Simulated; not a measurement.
# C_i (6-fold void) in SiC (P6_3mc), charge −2

Wanted: the geometry of C_i (6-fold void) at charge −2 in SiC (P6_3mc), and the states that it brings. We take a cell of 108 host atoms with 1 C put in.

Method: plane-wave PAW DFT, r2SCAN; relaxation and single points of a defect supercell at fixed charge in a uniform background.

## 1. The structure

The cell holds 109 atoms: 54 Si and 55 C. Its edges and angles: a = 9.236 Å, b = 9.236 Å, c = 15.108 Å, α = 90.0°, β = 90.0°, γ = 120.0°. It derives from SiC (space group P6_3mc). Nearest the centre at fractional (0.111, 0.222, 0.437): C109 at 0.00 Å, Si5 at 2.01 Å, Si53 at 2.01 Å, Si17 at 2.01 Å, C8 at 2.01 Å, C56 at 2.01 Å, C20 at 2.01 Å, Si74 at 2.37 Å. The cell carries charge −2.

The host's dielectric constants go in as inputs: (7.09, 7.09, 7.35) for the electrons alone, (10.43, 10.43, 10.95) with the ions, computed on the host (DFPT, PBEsol, on the r2SCAN cell), and a cell off the functional's own equilibrium shifts the ionic part.

The cell's shortest repeat is 9.2 Å.

## 2. Geometry, r2SCAN

Each atom starts 0.05 Å or so off its site in a random direction: a symmetric start keeps its symmetry, and would miss off-centre moves and Jahn–Teller distortions. Forces are taken at one point at (¼, ¼, ¼). The cell holds 2 electrons more than the neutral one, with a uniform background that keeps it neutral on the whole.

Input file qm2.relax/input.yaml:

```yaml
crystal:
  lattice:
    - [9.23599493, 0.0, 0.0]
    - [-4.61799746, 7.99860624, 0.0]
    - [0.0, 0.0, 15.1078644]
  atoms:
    - { symbol: Si, position: [0.11111111, 0.22222222, 0.8329854] }
    - { symbol: Si, position: [0.22222222, 0.11111111, 0.3329854] }
    - { symbol: Si, position: [0.22222222, 0.11111111, 0.66650102] }
    - { symbol: Si, position: [0.11111111, 0.22222222, 0.16650102] }
    - { symbol: Si, position: [0.0, 0.0, 0.49972248] }
[... 2 atom lines left out ...]
    - { symbol: C, position: [0.0, 0.0, 0.37436694] }
    - { symbol: C, position: [0.11111111, 0.22222222, 0.70799668] }
    - { symbol: C, position: [0.22222222, 0.11111111, 0.20799668] }
    - { symbol: C, position: [0.22222222, 0.11111111, 0.54152848] }
[... 2 atom lines left out ...]
    - { symbol: Si, position: [0.22222222, 0.44444444, 0.3329854] }
    - { symbol: Si, position: [0.22222222, 0.44444444, 0.66650102] }
[... 1 atom line left out ...]
    - { symbol: Si, position: [0.0, 0.33333333, 0.49972248] }
[... 2 atom lines left out ...]
    - { symbol: C, position: [0.0, 0.33333333, 0.37436694] }
[... 1 atom line left out ...]
    - { symbol: C, position: [0.22222222, 0.44444444, 0.20799668] }
    - { symbol: C, position: [0.22222222, 0.44444444, 0.54152848] }
[... 2 atom lines left out ...]
    - { symbol: Si, position: [0.22222222, 0.77777778, 0.3329854] }
[... 2 atom lines left out ...]
    - { symbol: Si, position: [0.0, 0.66666667, 0.49972248] }
[... 2 atom lines left out ...]
    - { symbol: C, position: [0.0, 0.66666667, 0.37436694] }
[... 2 atom lines left out ...]
    - { symbol: C, position: [0.22222222, 0.77777778, 0.54152848] }
[... 2 atom lines left out ...]
    - { symbol: Si, position: [0.55555556, 0.11111111, 0.3329854] }
[... 2 atom lines left out ...]
    - { symbol: Si, position: [0.33333333, 0.0, 0.49972248] }
[... 2 atom lines left out ...]
    - { symbol: C, position: [0.33333333, 0.0, 0.37436694] }
[... 2 atom lines left out ...]
    - { symbol: C, position: [0.55555556, 0.11111111, 0.54152848] }
[... 2 atom lines left out ...]
    - { symbol: Si, position: [0.55555556, 0.44444444, 0.3329854] }
[... 2 atom lines left out ...]
    - { symbol: Si, position: [0.33333333, 0.33333333, 0.49972248] }
[... 2 atom lines left out ...]
    - { symbol: C, position: [0.33333333, 0.33333333, 0.37436694] }
[... 2 atom lines left out ...]
    - { symbol: C, position: [0.55555556, 0.44444444, 0.54152848] }
[... 2 atom lines left out ...]
    - { symbol: Si, position: [0.55555556, 0.77777778, 0.3329854] }
[... 2 atom lines left out ...]
    - { symbol: Si, position: [0.33333333, 0.66666667, 0.49972248] }
[... 2 atom lines left out ...]
    - { symbol: C, position: [0.33333333, 0.66666667, 0.37436694] }
[... 2 atom lines left out ...]
    - { symbol: C, position: [0.55555556, 0.77777778, 0.54152848] }
[... 2 atom lines left out ...]
    - { symbol: Si, position: [0.88888889, 0.11111111, 0.3329854] }
    - { symbol: Si, position: [0.88888889, 0.11111111, 0.66650102] }
[... 1 atom line left out ...]
    - { symbol: Si, position: [0.66666667, 0.0, 0.49972248] }
[... 2 atom lines left out ...]
    - { symbol: C, position: [0.66666667, 0.0, 0.37436694] }
[... 1 atom line left out ...]
    - { symbol: C, position: [0.88888889, 0.11111111, 0.20799668] }
    - { symbol: C, position: [0.88888889, 0.11111111, 0.54152848] }
[... 2 atom lines left out ...]
    - { symbol: Si, position: [0.88888889, 0.44444444, 0.3329854] }
[... 2 atom lines left out ...]
    - { symbol: Si, position: [0.66666667, 0.33333333, 0.49972248] }
[... 2 atom lines left out ...]
    - { symbol: C, position: [0.66666667, 0.33333333, 0.37436694] }
[... 2 atom lines left out ...]
    - { symbol: C, position: [0.88888889, 0.44444444, 0.54152848] }
[... 2 atom lines left out ...]
    - { symbol: Si, position: [0.88888889, 0.77777778, 0.3329854] }
[... 2 atom lines left out ...]
    - { symbol: Si, position: [0.66666667, 0.66666667, 0.49972248] }
[... 2 atom lines left out ...]
    - { symbol: C, position: [0.66666667, 0.66666667, 0.37436694] }
[... 2 atom lines left out ...]
    - { symbol: C, position: [0.88888889, 0.77777778, 0.54152848] }
[... 1 atom line left out ...]
    - { symbol: C, position: [0.111111, 0.222222, 0.437048] }
  host:
    repeats: [3, 3, 1]
    atoms:
      - { symbol: Si, position: [0.33333333, 0.66666667, 0.8329854] }
      - { symbol: Si, position: [0.66666667, 0.33333333, 0.3329854] }
      # ... 10 more atoms of the perfect host
total_charge: -2
basis:
  ecutwfc: 500
  xc_grid: 2
hamiltonian:
  xc: r2scan
  pseudopotentials: { kind: paw, paw: { folder: soft_1 } }
kpoints:
  mp_grid: { grid: [1, 1, 1], shift: [0.25, 0.25, 0.25] }
scf:
  occupations: { method: fixed }
  max_iter: 80
output:
  forces: true
  charged_corrections:
    epsilon: [7.09, 7.09, 7.35]
    static_epsilon: [10.43, 10.43, 10.95]
    defect_position: [0.111111, 0.222222, 0.437048]
relax:
  f_tol: 0.02
  max_steps: 80
  random_displacement: { amplitude: 0.05, seed: 8852 }
checkpoint:
  write: "../qm2.relax.run"
  compress: false
  write_wavefunctions: true
  write_every: 100000
```

Started as:

```
> dft run input.yaml --threads 4 --pin off --max-ram 15073MiB --backend cpu --events-out ev --progress --plain --runs-dir out
```

Numbers of over 12 decimals in the logs are rounded to 6 here.

Log:

```text
[... repeated set-up lines and file paths are left out, and long positions are rounded to six places ...]
Engine: dft, aarch64-unknown-linux-gnu
Pseudopotentials: kind: paw
Pseudopotential: Si, paw, valence charge 4, recommended cutoff 500 eV (meta_gga), soft_1/Si.paw
Pseudopotential: C, paw, valence charge 4, recommended cutoff 500 eV (meta_gga), soft_1/C.paw
Functional definition: r2SCAN
  parameter k0 = 0.174
  parameter k1 = 0.065
  parameter a1 = 4.9479
  exchange = r2scan_x(k0 = k0, k1 = k1, a1 = a1)
  correlation = r2scan_c
Crystal: 109 atoms, lattice volume = 1116.095 Å³
Basis set: ecut = 500 eV, 28399 PW (Γ), exchange–correlation on 144×144×240 points (8 copies of the dense FFT grid, shifted against one another)
Bands: 328, of which v1, the nominal top of the filled ones, is band 219 counted from 1 (218 counted from 0)
Symmetry: 1 space group operations
k-points: 1
Non-local potential: Si, projectors of the file, l = 0: 2, l = 1: 2, l = 2: 1
Non-local potential: C, projectors of the file, l = 0: 2, l = 1: 2, l = 2: 1
PAW form: soft (Blöchl's): semilocal exchange-correlation on the pseudo side does not see the compensation charge
PAW frozen core: Si, regenerated for the run's functional (the file was generated under x = pbe(κ = 0.804, μ = 0.219515), c = pbe(β = 0.066725))
PAW frozen core: C, regenerated for the run's functional (the file was generated under x = pbe(κ = 0.804, μ = 0.219515), c = pbe(β = 0.066725))
PAW one-centre angular grid: Si, 302 points (default); XC on 160 Gauss nodes
PAW one-centre angular grid: C, 302 points (default); XC on 219 of its mesh's 2255 points in the sphere
Initial density: superposition of atomic densities (chi_scale 0.1, normalization cell, long waves kept (reshape's long-wave potential 0.13 eV rms))
Initial wavefunctions: pseudopotential atomic-orbital guess
Functional: x = r2scan, c = r2scan; τ floored in thin density (d = 2e-4 eV/Å³)
SCF iter   1: F=—  HF=-48403.413803 eV  |F-HF|=—  |Δ(HF+E_count)|=         —  Δρ=1.31e-1  dr2=2.35e2  dr2_τ=2.75e1  ethr=3.10e-3  ⟨swp⟩=5.0  Hψ=1127  notcnv=0  defer=104
preconditioner: auto → Resta (q_TF=auto, 2.334 Å⁻¹)  ε∞=3.9  [insulator: Δε(μ)=0.294 eV  Ē_g=13.611 eV  n_scr=244 (ndim 8)  ℏωp=23.3 eV  f_vac=0.000  ε∞_Penn≈3.9]
SCF iter   2: F=—  HF=-48347.969820 eV  |F-HF|=—  |Δ(HF+E_count)|=    5.54e1  Δρ=5.05e-2  dr2=4.34e1  dr2_τ=3.19e0  ethr=3.10e-3  ⟨swp⟩=3.0  Hψ=687  notcnv=0  defer=105
SCF iter   3: F=—  HF=-48354.911027 eV  |F-HF|=—  |Δ(HF+E_count)|=    6.94e0  Δρ=3.99e-2  dr2=4.87e1  dr2_τ=2.33e0  ethr=3.10e-3  ⟨swp⟩=4.0  Hψ=800  notcnv=0  defer=105
SCF iter   4: F=—  HF=-48349.035927 eV  |F-HF|=—  |Δ(HF+E_count)|=    5.88e0  Δρ=1.98e-2  dr2=9.03e0  dr2_τ=1.01e-1  ethr=3.10e-3  ⟨swp⟩=5.0  Hψ=517  notcnv=0  defer=104
SCF iter   5: F=—  HF=-48350.984023 eV  |F-HF|=—  |Δ(HF+E_count)|=    1.95e0  Δρ=2.14e-2  dr2=3.44e1  dr2_τ=2.88e-1  ethr=2.06e-3  ⟨swp⟩=3.0  Hψ=383  notcnv=0  defer=106  recentre
SCF iter   6: F=—  HF=-48348.892651 eV  |F-HF|=—  |Δ(HF+E_count)|=    2.09e0  Δρ=6.53e-3  dr2=2.11e0  dr2_τ=4.99e-2  ethr=2.06e-3  ⟨swp⟩=3.0  Hψ=350  notcnv=0  defer=105
SCF iter   7: F=—  HF=-48348.786992 eV  |F-HF|=—  |Δ(HF+E_count)|=   1.06e-1  Δρ=3.04e-3  dr2=4.79e-1  dr2_τ=2.41e-3  ethr=4.82e-4  ⟨swp⟩=2.0  Hψ=229  notcnv=0  defer=107
SCF iter   8: F=—  HF=-48348.754212 eV  |F-HF|=—  |Δ(HF+E_count)|=   3.28e-2  Δρ=1.53e-3  dr2=1.56e-1  dr2_τ=2.59e-3  ethr=1.09e-4  ⟨swp⟩=4.0  Hψ=399  notcnv=0  defer=107
SCF iter   9: F=—  HF=-48348.744282 eV  |F-HF|=—  |Δ(HF+E_count)|=   9.93e-3  Δρ=3.64e-4  dr2=9.58e-3  dr2_τ=1.13e-4  ethr=3.57e-5  ⟨swp⟩=3.0  Hψ=231  notcnv=0  defer=107
SCF iter  10: F=—  HF=-48348.743507 eV  |F-HF|=—  |Δ(HF+E_count)|=   7.75e-4  Δρ=3.42e-4  dr2=4.69e-3  dr2_τ=1.11e-4  ethr=2.19e-6  ⟨swp⟩=3.0  Hψ=495  notcnv=0  defer=107
SCF iter  11: F=—  HF=-48348.743276 eV  |F-HF|=—  |Δ(HF+E_count)|=   2.31e-4  Δρ=1.09e-4  dr2=3.25e-4  dr2_τ=2.12e-5  ethr=1.07e-6  ⟨swp⟩=2.0  Hψ=230  notcnv=0  defer=107
SCF iter  12: F=—  HF=-48348.743267 eV  |F-HF|=—  |Δ(HF+E_count)|=   8.34e-6  Δρ=2.91e-5  dr2=3.09e-5  dr2_τ=6.28e-7  ethr=7.41e-8  ⟨swp⟩=2.0  Hψ=390  notcnv=0  defer=107
SCF iter  13: F=-48348.743261 eV  HF=-48348.743266 eV  |F-HF|=4.52e-6  |Δ(HF+E_count)|=   1.74e-6  Δρ=1.14e-5  dr2=5.19e-6  dr2_τ=8.99e-8  ethr=2.28e-9  ⟨swp⟩=4.0  Hψ=935  notcnv=0
SCF 1 converged in 13 iterations: F = -48348.743261 eV  dr2 = 5.19e-6
  greatest PAW one-centre occupation: 0.763 electrons in one spin orbital (limit 2), on the C atom at site 108 (counted from 0), in its partial waves of l = 0
relax step   1: F+E_penalty+E_count = -48348.74326100 eV  Δ(F+E_penalty+E_count) = +0.000e0 eV  max|allowed force component| = 2.500e0 eV/Å  Δτ_max = 0.0000 Å  (13 SCF iters, dr2 threshold 1.00e-5 eV, accepted)
[... the SCF cycles and remarks between the steps are left out from here to the last step ...]
relax step   2: F+E_penalty+E_count = -48352.67442125 eV  Δ(F+E_penalty+E_count) = -3.931e0 eV  max|allowed force component| = 1.713e0 eV/Å  Δτ_max = 0.1469 Å  (7 SCF iters, dr2 threshold 1.00e-4 eV, accepted)
relax step   3: F+E_penalty+E_count = -48354.46596815 eV  Δ(F+E_penalty+E_count) = -1.792e0 eV  max|allowed force component| = 1.160e0 eV/Å  Δτ_max = 0.1733 Å  (7 SCF iters, dr2 threshold 1.00e-4 eV, accepted)
relax step   4: F+E_penalty+E_count = -48355.08645325 eV  Δ(F+E_penalty+E_count) = -6.205e-1 eV  max|allowed force component| = 2.857e0 eV/Å  Δτ_max = 0.1954 Å  (6 SCF iters, dr2 threshold 1.00e-4 eV, accepted)
relax step   5: F+E_penalty+E_count = -48355.60564859 eV  Δ(F+E_penalty+E_count) = -5.192e-1 eV  max|allowed force component| = 1.968e0 eV/Å  Δτ_max = 0.0973 Å  (5 SCF iters, dr2 threshold 1.00e-4 eV, accepted)
relax step   6: F+E_penalty+E_count = -48356.30572109 eV  Δ(F+E_penalty+E_count) = -7.001e-1 eV  max|allowed force component| = 1.666e0 eV/Å  Δτ_max = 0.1950 Å  (6 SCF iters, dr2 threshold 1.00e-4 eV, accepted)
relax step   7: F+E_penalty+E_count = -48356.89143721 eV  Δ(F+E_penalty+E_count) = -5.857e-1 eV  max|allowed force component| = 1.080e0 eV/Å  Δτ_max = 0.2000 Å  (6 SCF iters, dr2 threshold 1.00e-4 eV, accepted)
relax step   8: F+E_penalty+E_count = -48357.15494245 eV  Δ(F+E_penalty+E_count) = -2.635e-1 eV  max|allowed force component| = 7.724e-1 eV/Å  Δτ_max = 0.2000 Å  (6 SCF iters, dr2 threshold 1.00e-4 eV, accepted)
relax step   9: F+E_penalty+E_count = -48357.34685243 eV  Δ(F+E_penalty+E_count) = -1.919e-1 eV  max|allowed force component| = 1.026e0 eV/Å  Δτ_max = 0.1905 Å  (6 SCF iters, dr2 threshold 1.00e-4 eV, accepted)
relax step  10: F+E_penalty+E_count = -48357.54014073 eV  Δ(F+E_penalty+E_count) = -1.933e-1 eV  max|allowed force component| = 1.075e0 eV/Å  Δτ_max = 0.2000 Å  (6 SCF iters, dr2 threshold 1.00e-4 eV, accepted)
relax step  11: F+E_penalty+E_count = -48357.56780907 eV  Δ(F+E_penalty+E_count) = -2.767e-2 eV  max|allowed force component| = 1.025e0 eV/Å  Δτ_max = 0.1951 Å  (6 SCF iters, dr2 threshold 1.00e-4 eV, accepted)
relax step  12: F+E_penalty+E_count = -48357.66019928 eV  Δ(F+E_penalty+E_count) = -9.239e-2 eV  max|allowed force component| = 1.820e-1 eV/Å  Δτ_max = 0.1280 Å  (6 SCF iters, dr2 threshold 1.00e-4 eV, accepted)
relax step  13: F+E_penalty+E_count = -48357.65500670 eV  Δ(F+E_penalty+E_count) = +5.193e-3 eV  max|allowed force component| = 5.014e-1 eV/Å  Δτ_max = 0.0526 Å  (6 SCF iters, dr2 threshold 2.07e-6 eV, rejected (line search))
relax step  14: F+E_penalty+E_count = -48357.66772396 eV  Δ(F+E_penalty+E_count) = -7.525e-3 eV  max|allowed force component| = 7.694e-2 eV/Å  Δτ_max = 0.0257 Å  (7 SCF iters, accepted)
relax step  15: F+E_penalty+E_count = -48357.66858965 eV  Δ(F+E_penalty+E_count) = -8.657e-4 eV  max|allowed force component| = 2.967e-2 eV/Å  Δτ_max = 0.0211 Å  (7 SCF iters, accepted)
relax step  16: F+E_penalty+E_count = -48357.66837890 eV  Δ(F+E_penalty+E_count) = +2.107e-4 eV  max|allowed force component| = 3.231e-2 eV/Å  Δτ_max = 0.0047 Å  (6 SCF iters, rejected (line search))
SCF iter   1: F=—  HF=-48357.669531 eV  |F-HF|=—  |Δ(HF+E_count)|=         —  Δρ=3.02e-4  dr2=9.53e-4  dr2_τ=1.20e-3  ethr=2.12e-6  ⟨swp⟩=5.0  Hψ=627  notcnv=0  defer=107
SCF iter   2: F=—  HF=-48357.669463 eV  |F-HF|=—  |Δ(HF+E_count)|=   6.80e-5  Δρ=1.74e-4  dr2=2.98e-4  dr2_τ=1.55e-6  ethr=2.18e-7  ⟨swp⟩=3.0  Hψ=503  notcnv=0  defer=107
SCF iter   3: F=—  HF=-48357.669382 eV  |F-HF|=—  |Δ(HF+E_count)|=   8.12e-5  Δρ=2.54e-5  dr2=1.04e-5  dr2_τ=6.24e-7  ethr=6.79e-8  ⟨swp⟩=2.0  Hψ=431  notcnv=0  defer=104
SCF iter   4: F=—  HF=-48357.668944 eV  |F-HF|=—  |Δ(HF+E_count)|=   4.37e-4  Δρ=1.45e-5  dr2=5.09e-6  dr2_τ=2.32e-7  ethr=2.36e-9  ⟨swp⟩=3.0  Hψ=445  notcnv=0  defer=104
SCF iter   5: F=—  HF=-48357.668944 eV  |F-HF|=—  |Δ(HF+E_count)|=   1.17e-7  Δρ=4.37e-6  dr2=2.27e-7  dr2_τ=8.03e-9  ethr=1.16e-9  ⟨swp⟩=2.0  Hψ=389  notcnv=0  defer=104
SCF iter   6: F=-48357.668944 eV  HF=-48357.668944 eV  |F-HF|=5.54e-9  |Δ(HF+E_count)|=   3.62e-8  Δρ=1.28e-6  dr2=1.90e-8  dr2_τ=6.11e-10  ethr=2.28e-11  ⟨swp⟩=5.0  Hψ=938  notcnv=0
SCF 17 converged in 6 iterations: F = -48357.668944 eV  dr2 = 1.90e-8
relax step  17: F+E_penalty+E_count = -48357.66894428 eV  Δ(F+E_penalty+E_count) = -3.546e-4 eV  max|allowed force component| = 6.281e-3 eV/Å  Δτ_max = 0.0023 Å  (6 SCF iters, accepted)
NSCF: frozen V_eff on 1 k-points
the band table was solved once a step of the walk had ended and its energy, with any forces and stress, was formed, with the checks that follow a solve (1680 applications of the Hamiltonian). They found nothing against the state; [...]
iter 1 solved again at ethr=4.33e-12 eV; its pass at ethr=3.10e-3 eV (dr2=1.90e-8 eV) is discarded
SCF iter   1: F=—  HF=-48357.668944 eV  |F-HF|=—  |Δ(HF+E_count)|=         —  Δρ=1.28e-6  dr2=1.90e-8  dr2_τ=6.12e-10  ethr=4.33e-12  ⟨swp⟩=1.0  Hψ=913  notcnv=0
SCF iter   2: F=-48357.668944 eV  HF=-48357.668944 eV  |F-HF|=1.96e-10  |Δ(HF+E_count)|=  5.09e-11  Δρ=7.61e-7  dr2=5.20e-9  dr2_τ=2.01e-10  ethr=4.33e-12  ⟨swp⟩=4.0  Hψ=719  notcnv=0
SCF 18 converged in 2 iterations: F = -48357.668944 eV  dr2 = 5.20e-9
NSCF: frozen V_eff on 1 k-points
the band table was solved once a step of the walk had ended and its energy, with any forces and stress, was formed, with the checks that follow a solve (1069 applications of the Hamiltonian). They found nothing against the state; [...]
SCF converged after 2 iterations
Free energy (F): -48357.668944 eV
Harris-Foulkes:  -48357.668944 eV  (|F-HF|=1.96e-10)
Internal energy: -48357.668944 eV  (E = F + TS)
E sigma→0 (E₀):  -48357.668944 eV
Fermi energy:    11.510321 eV
--- Per-component energies (eV) ---
  E_band       = 1419.074579
  E_kinetic    = 7360.327253
  E_local      = -5259.730391  (includes V_loc(G=0)·N_el)
  E_nonlocal   = 2414.955166
  E_hartree    = 1793.224760
  E_xc         = -5554.311310
  E_vxc        = -6468.857674  (∫ρ·V_xc dr)
  E_paw        = -33579.336710  (= ΣΔE_a)
  E_vpaw       = -515.995453  (= ΣTr[D̂ρ^β])
  E_aug_tail   = 0.000807  (compensation charges beyond the density's cutoff)
  E_vtau       = 301.925693  (kinetic-family band-sum trace: ∫τ·v_τ [+ j·A + Jᵃ·Aᵃ] dr)
  E_ewald      = -15527.308568
  E_core_change = -5.489951  (= ΣΔE_core)
  E_smearing   = -0.000000  (= −TS)
  E_closure    = 0.000000  (closes the sum)
  E_deformation_potential = -36.381886  (in the stress; not in F)
  Σ components = -48357.668944   (vs F -48357.668944, Δ=0.00e0)
--- Forces (eV/Å), atoms counted from 1 ---
  atom   1  Si     0.00021484     0.00057604    -0.00028554
  atom   2  Si     0.00067823    -0.00033832     0.00037054
  [... 2 atoms left out ...]
  atom   5  Si    -0.00219637     0.00077484    -0.00097155
  [... 2 atoms left out ...]
  atom   8  C     -0.00334930    -0.00174805     0.00107062
  [... 5 atoms left out ...]
  atom  14  Si     0.00155001    -0.00023879     0.00026191
  [... 2 atoms left out ...]
  atom  17  Si     0.00218763     0.00009989    -0.00032917
  [... 2 atoms left out ...]
  atom  20  C     -0.00038195    -0.00044614    -0.00017604
  [... 32 atoms left out ...]
  atom  53  Si    -0.00110584     0.00062367    -0.00034253
  [... 2 atoms left out ...]
  atom  56  C      0.00114597    -0.00120922     0.00054523
  [... 17 atoms left out ...]
  atom  74  Si    -0.00050238     0.00015566    -0.00319976
  [... 34 atoms left out ...]
  atom 109  C      0.00460768    -0.00088534     0.00590553
  max |Σ_I F_I| component: 4.48e-2 eV/Å
--- Charged-cell corrections in eV (Makov–Payne, q = -2.000 e, ε = [10.430, 10.430, 10.950]) ---
  F (periodic)     = -48357.668944  (uncorrected; the corrections below are reported, never added to it)
  E_corr1          = +0.666091  (monopole, q²α_M/2ε̄L, of the cell on which ε is isotropic)
  F Makov-Payne    = -48357.002853  (F + E_corr1; no measured alignment; for a localised charge, not one spread in a band: unchecked)
  no potential alignment in this run, which stands beside a crystal: run the host's input off dft write-host-input, and read the two finished runs by dft place-levels (neither reads a slab, a wire or a sheet, whose cell leaves a vacuum)
--- Band table (eV) ---
  k-point 0: bands = ["-6.5326", "-6.2622", "-6.0544", "-6.0208", [... 320 left out ...] "18.1873", "18.2283", "18.2436", "18.2740"]
--- Relaxed structure (17 steps of the walk, 15 accepted, 0 SCFs on fresh bases) ---
  F+E_penalty+E_count = -48357.66894428 eV   max|allowed force component| = 6.281e-3 eV/Å
  atoms:
    - { symbol: Si, position: [0.113229, 0.223657, 0.834610] }
    - { symbol: Si, position: [0.228897, 0.113600, 0.323964] }
    [... 2 atoms left out ...]
    - { symbol: Si, position: [-0.002735, 0.004939, 0.525359] }
    [... 2 atoms left out ...]
    - { symbol: C, position: [0.007233, -0.005019, 0.336039] }
    [... 5 atoms left out ...]
    - { symbol: Si, position: [0.219756, 0.444613, 0.333434] }
    [... 2 atoms left out ...]
    - { symbol: Si, position: [-0.001320, 0.327814, 0.499562] }
    [... 2 atoms left out ...]
    - { symbol: C, position: [-0.001532, 0.339957, 0.373043] }
    [... 32 atoms left out ...]
    - { symbol: Si, position: [0.329432, 0.329477, 0.499334] }
    [... 2 atoms left out ...]
    - { symbol: C, position: [0.331417, 0.332472, 0.373186] }
    [... 17 atoms left out ...]
    - { symbol: Si, position: [0.888960, 0.113605, 0.333629] }
    [... 34 atoms left out ...]
    - { symbol: C, position: [-0.032736, 0.037543, 0.420205] }
```

Run time: 7.5 min. Hardware: 4 threads of Arm Neoverse V2, shared host; peak memory 3 GiB.

(Part 1 of 2 ends here.)

[Logs are printed without paths, hosts, clocks, repeated set-up lines and the standing remarks that a program may print on its own settings, such as how far it seeks lower states.]

[Hosts, paths, dates, database ids (printed as entryN), source tags and the programs' standing remarks are cut or masked in the printed files.]

[A defect's name tells the site on which it was built; relaxed atoms can leave that site.]

[For some hosts the program warned that the k-mesh of the response run may be too coarse for force constants and the static dielectric constant; such warnings are not shown here.]
